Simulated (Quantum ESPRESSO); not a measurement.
# BP (F-43m): modes at Γ and the response to a field

Aim: the zone-centre modes of BP (F-43m).

Calculated with Quantum ESPRESSO 7.5; DFT LDA, scalar-relativistic, plane waves, PseudoDojo norm-conserving pseudopotentials.

**What experiment says.**

For BP, zinc blende (metal-flux-grown single crystal, 100 K), “Thermal expansion coefficients of high thermal conducting BAs and BP materials” (2019, arxiv:1906.04101) gives, by single-crystal XRD (Mo K-alpha): lattice constant a (cubic a at 100 K) 4.5383 ± 0.0008 Å.

For BP, zinc blende (synthetic BP; powder or crystal not specified, 300 K), “Boron phosphide under pressure: in situ study by Raman scattering and X-ray diffraction” (2015, arxiv:1505.05714) gives, by Raman scattering, 514.5 nm, backscattering: Raman mode (TO at Gamma (T2), ambient spectrum) 794 cm⁻¹ [very weak band; the pressure fit in the same paper quotes about 797 cm-1].

Report form: the programs' logs are mostly left out.

### 1. Set-up

The structure is cubic, space group F-43m (No. 216). The conventional cell has a = 4.538 Å, b = 4.538 Å, c = 4.538 Å, α = 90.00°, β = 90.00°, γ = 90.00°. Nearest to B lie 4 P at 1.97 Å. Nearest to P lie 4 B at 1.97 Å. Farther neighbours are not listed.

### 2. A probe with smearing

Before anything dear is run, a loose run with smearing shows whether this is a metal and how far the cell is from rest.

probe.in reads:

```
&control
   calculation = 'scf'
   prefix = 'x'
   outdir = './tmp'
   pseudo_dir = './pseudo'
   tprnfor = .true.
   tstress = .true.
   verbosity = 'high'
/
&system
   ibrav = 0
   nat = 2
   ntyp = 2
   ecutwfc = 84.0
   occupations = 'smearing'
   smearing = 'gaussian'
   degauss = 0.01
/
&electrons
   conv_thr = 1.0d-07
   mixing_beta = 0.7
   electron_maxstep = 100
/
ATOMIC_SPECIES
 B      10.8100  B.upf
 P      30.9738  P.upf
CELL_PARAMETERS angstrom
    -2.269000000    0.000000000    2.269000000
     0.000000000    2.269000000    2.269000000
    -2.269000000    2.269000000    0.000000000
ATOMIC_POSITIONS crystal
 B      0.000000000   0.000000000   0.000000000
 P      0.250000000   0.250000000   0.250000000
K_POINTS automatic
 6 6 6 0 0 0
```

Started as:

```
$ OMP_NUM_THREADS=1 mpirun -n 4 pw.x -nk 4 -in probe.in > probe.out
```

It took 1.7 s on 4 MPI ranks of Arm Neoverse V1, shared host; 6.6 s of CPU time.

Read from the output:

```
volume per atom   : 11.68 Å³
pressure          : -5.431 GPa
gap on the k-mesh : 1.315 eV
```

A gap of 1.3 eV opens on this mesh, so the crystal is taken as an insulator; the start stands at -5.4 GPa.

### 3. Relaxation

The relaxation runs at a cutoff a fifth above that of the response, since stress converges more slowly with the basis than frequencies do. Forces and stress are brought to rest with tight thresholds.

relax.in reads:

```
&control
   calculation = 'vc-relax'
   prefix = 'x'
   outdir = './tmp'
   pseudo_dir = './pseudo'
   tprnfor = .true.
   tstress = .true.
   forc_conv_thr = 2.0d-05
   etot_conv_thr = 1.0d-07
   nstep = 40
/
&system
   ibrav = 0
   nat = 2
   ntyp = 2
   ecutwfc = 101
   occupations = 'fixed'
   nbnd = 6
/
&electrons
   conv_thr = 1.0d-11
   mixing_beta = 0.7
   electron_maxstep = 100
/
&ions
/
&cell
   press_conv_thr = 0.2
/
ATOMIC_SPECIES
 B      10.8100  B.upf
 P      30.9738  P.upf
CELL_PARAMETERS angstrom
    -2.269000000    0.000000000    2.269000000
     0.000000000    2.269000000    2.269000000
    -2.269000000    2.269000000    0.000000000
ATOMIC_POSITIONS crystal
 B      0.000000000   0.000000000   0.000000000
 P      0.250000000   0.250000000   0.250000000
K_POINTS automatic
 10 10 10 0 0 0
```

Started as:

```
$ OMP_NUM_THREADS=1 mpirun -n 4 pw.x -nk 4 -in relax.in > relax.out
```

The job ended after 18 s (4 MPI ranks; 73 s of CPU time).

Relaxation path:

| step | energy less that of the first step (eV) | largest force (eV/Å) | pressure (GPa) | volume (Å³) |
| --- | --- | --- | --- | --- |
| 1 | 0.0000 | 0.0000 | -5.55 | 23.36 |
| 2 | -0.0135 | 0.0000 | -0.93 | 22.71 |
| 3 | -0.0138 | 0.0000 | 0.04 | 22.58 |
| 4 | -0.0138 | 0.0000 | 0.00 | 22.59 |
| 5 | -0.0138 | 0.0000 | 0.00 | 22.59 |

```csv
"conventional cell, symmetrised",before,after,change
a (Å),4.538,4.487,-1.1 %
b (Å),4.538,4.487,-1.1 %
c (Å),4.538,4.487,-1.1 %
volume (Å³/atom),11.68,11.29,-3.3 %
```

The relaxed structure:

```
B P
1.0
    -2.24355    0.00000    2.24355
     0.00000    2.24355    2.24355
    -2.24355    2.24355    0.00000
B P
1 1
Direct
  0.00000 0.00000 0.00000
  0.25000 0.25000 0.25000
```

The last row of the table of steps is pw.x's closing run on a basis chosen anew for the final cell, so its energy can jump.

Numbers from this step:

| Quantity | Value |
| --- | --- |
| volume per atom | 11.29 Å³ |
| pressure | -0.001 GPa |
| gap on the k-mesh | 1.163 eV |

The volume changes by -3.3 % from the cell with which this run began.

### 4. Self-consistent run for the response

The response is built on this ground state, so it is converged far tighter than an energy would need. With a gap, occupations are fixed, which also allows the response to an electric field.

scf.in reads:

```
&control
   calculation = 'scf'
   prefix = 'x'
   outdir = './tmp'
   pseudo_dir = './pseudo'
   tprnfor = .true.
   tstress = .true.
/
&system
   ibrav = 0
   nat = 2
   ntyp = 2
   ecutwfc = 84.0
   occupations = 'fixed'
   nbnd = 6
/
&electrons
   conv_thr = 1.0d-12
   mixing_beta = 0.7
   electron_maxstep = 100
/
ATOMIC_SPECIES
 B      10.8100  B.upf
 P      30.9738  P.upf
CELL_PARAMETERS angstrom
    -2.243553682    0.000000000    2.243553682
     0.000000000    2.243553682    2.243553682
    -2.243553682    2.243553682    0.000000000
ATOMIC_POSITIONS crystal
 B      0.000000000   0.000000000   0.000000000
 P      0.250000000   0.250000000   0.250000000
K_POINTS automatic
 12 12 12 0 0 0
```

Started as:

```
$ OMP_NUM_THREADS=1 mpirun -n 4 pw.x -nk 4 -in scf.in > scf.out
```

Run time: 5.6 s. Hardware: 4 MPI ranks; 22 s of CPU time.

Numbers from this step:

- pressure: -0.01 GPa
- gap on the k-mesh: 1.157 eV

The cell stands at -0.01 GPa, close enough for phonons.

### 5. Zone-centre response

At q = 0 one unit cell holds all displacements; symmetry groups them into irreducible representations that are solved one by one. The response to a field gives ε∞ and the Born charges, which polar modes need.

ph.in reads:

```
phonons
&inputph
   prefix = 'x'
   outdir = './tmp'
   fildyn = 'g.dyn'
   tr2_ph = 1.0d-18
   epsil = .true.
/
0.000000000000 0.000000000000 0.000000000000
```

Started as:

```
$ OMP_NUM_THREADS=1 mpirun -n 4 ph.x -nk 4 -in ph.in > ph.out
```

The job ended after 66 s (4 MPI ranks; 4.4 min of CPU time).

Read from the output:

```yaml
miss_of_the_charge_sum_rule: 0.003640 e
largest_acoustic_frequency_at_the_zone_centre_before_the_sum_rule: -0.53 cm⁻¹
highest_optical_zone_centre_mode_no_lo_to_term: 821.2 cm⁻¹
lowest_optical_zone_centre_mode: 821.2 cm⁻¹
mean_high_frequency_dielectric_constant: 9.159
largest_born_charge_in_size_third_of_the_trace: 0.6452 e
```

Born charge (rows field, columns displacement), before the sum rule (e), principal values of the symmetric part by kind of site:

| atom | atoms with these values | low | middle | high | mean |
| --- | --- | --- | --- | --- | --- |
| B1 | 1 | -0.6452 | -0.6452 | -0.6452 | -0.6452 |
| P2 | 1 | 0.6415 | 0.6415 | 0.6415 | 0.6415 |

In full for B1:

```
-0.6452  0.0000  0.0000
 0.0000 -0.6452  0.0000
 0.0000  0.0000 -0.6452
```

High-frequency dielectric tensor:

```
9.16 0.00 0.00
0.00 9.16 0.00
0.00 0.00 9.16
```

The acoustic modes at Γ come out as far as 0.5 cm⁻¹ from zero, where they should vanish, a small numerical error; the Born charges miss their sum rule by 0.0036 e, which is good.

### 6. Zone-centre analysis

A rigid shift of the crystal must cost nothing, but grids and finite bases break this; the acoustic sum rule is imposed before the matrix is diagonalised again. With Born charges the intensities follow, and the static dielectric tensor.

dynmat.in reads:

```
&input
   fildyn = 'g.dyn'
   asr = 'simple'
   fileig = 'dynmat.eig'
   lperm = .true.
/
```

Started as:

```
$ dynmat.x -in dynmat.in > dynmat.out
```

It took 0.45 s on 1 thread.

Numbers from this step:

| Quantity | Value |
| --- | --- |
| mean static dielectric constant | 9.326 |

Unit eigenvectors of the mass-weighted matrix after the sum rule; no LO-TO term. The modes at Γ (shares of kinetic energy by element, %):

| mode | frequency (cm⁻¹) | symmetry | B % | P % |
| --- | --- | --- | --- | --- |
| 1 | 0.0 | acoustic | 26 | 74 |
| 2 | 0.0 | acoustic | 26 | 74 |
| 3 | 0.0 | acoustic | 26 | 74 |
| 4 | 821.2 | T2 | 74 | 26 |
| 5 | 821.2 | T2 | 74 | 26 |
| 6 | 821.2 | T2 | 74 | 26 |

Displacements in mode 5 (821.2 cm⁻¹), the largest set to 1:
```
B1   0.00  0.00  1.00
P2   0.00  0.00 -0.35
```

Degenerate modes summed, no LO-TO term. Lines of the infrared spectrum (strongest = 100):

```
position (cm⁻¹)  lines merged  label  IR intensity, relative
            821             3     T2                     100
```

Static dielectric tensor (ions relaxed, fixed cell):

```
9.33 0.00 0.00
0.00 9.33 0.00
0.00 0.00 9.33
```

The rule moves no optical mode by more than 0.1 cm⁻¹.

### 7. The LO-TO splitting (1 0 0)

A longitudinal polar mode sets up a macroscopic field that stiffens it; the term hangs on the direction from which q goes to zero.

dynmat.in reads:

```
&input
   fildyn = 'g.dyn'
   asr = 'simple'
   fileig = 'dynmat.eig'
   q(1) = 1.0
   q(2) = 0.0
   q(3) = 0.0
/
```

Started as:

```
$ dynmat.x -in dynmat.in > dynmat.out
```

The job ended after 0.45 s (1 thread).

Read from the output:

* highest mode moved by the LO-TO term: 828.6 cm⁻¹

Zone-centre frequencies as printed; negative means imaginary. Modes:

```
mode  frequency (cm⁻¹)
   1                 0
   2                 0
   3                 0
   4             821.2
   5             821.2
   6             828.6
```

The field moves one mode, from 821 to 829 cm⁻¹; the others stay.

### 8. Outcome

| Quantity | Value |
| --- | --- |
| space group after relaxation | F-43m |
| volume per atom | 11.3 Å³ |
| gap on the k-mesh | 1.16 eV |
| highest optical zone-centre mode (no LO-TO term) | 821.2 cm⁻¹ |
| highest mode moved by the LO-TO term | 828.6 cm⁻¹ |
| mean high-frequency dielectric constant | 9.16 |
| largest Born charge in size (third of the trace) | 0.645 e |
| mean static dielectric constant | 9.33 |
| imaginary optical modes at the zone centre (no q mesh in this session) | none |

**Reading.** At the LDA level the optical modes of BP (F-43m) at the zone centre (no LO-TO term) lie at 821 cm⁻¹. Along the directions run, the highest mode that the macroscopic field moves lies at 829 cm⁻¹. Lattice motion raises the mean dielectric constant from 9.159 to 9.326. The Lyddane-Sachs-Teller relation holds: (ωLO/ωTO)² is 1.02 and ε₀/ε∞ is 1.02. These are harmonic frequencies at zero temperature: anharmonic shifts and linewidths and thermal expansion are left out.

Comparison with the measured values:

| quantity | measured | LDA PseudoDojo norm-conserving, Quantum ESPRESSO |
| --- | --- | --- |
| lattice constant a (Å) | 4.5383 | 4.487 (-1.1 %) |
| Raman mode, TO at Gamma (T2), ambient … (cm⁻¹) | 794 | 821 (+3.4 %) |

Measured values from arxiv:1906.04101 (2019) and arxiv:1505.05714 (2015).

Verdict: The lattice constant a is off by -1.1 %: fair agreement. The Raman mode is off by +3.4 %: fair agreement. The grades are ours: good and fair within 0.7 and 1.5 % for the lattice constant a and 3 and 7 % for the Raman mode. For lattice constants and Raman mode the calculation has a static lattice, without zero-point motion or thermal expansion (measured at up to 300 K).

[Host names and launcher messages were left out of these logs when they were recorded.]

[Logs are printed without paths, hosts, clocks, repeated set-up lines and the standing remarks that a program may print on its own settings, such as how far it seeks lower states.]

[Hosts, paths, dates, database ids (printed as entryN), source tags and the programs' standing remarks are cut or masked in the printed files.]
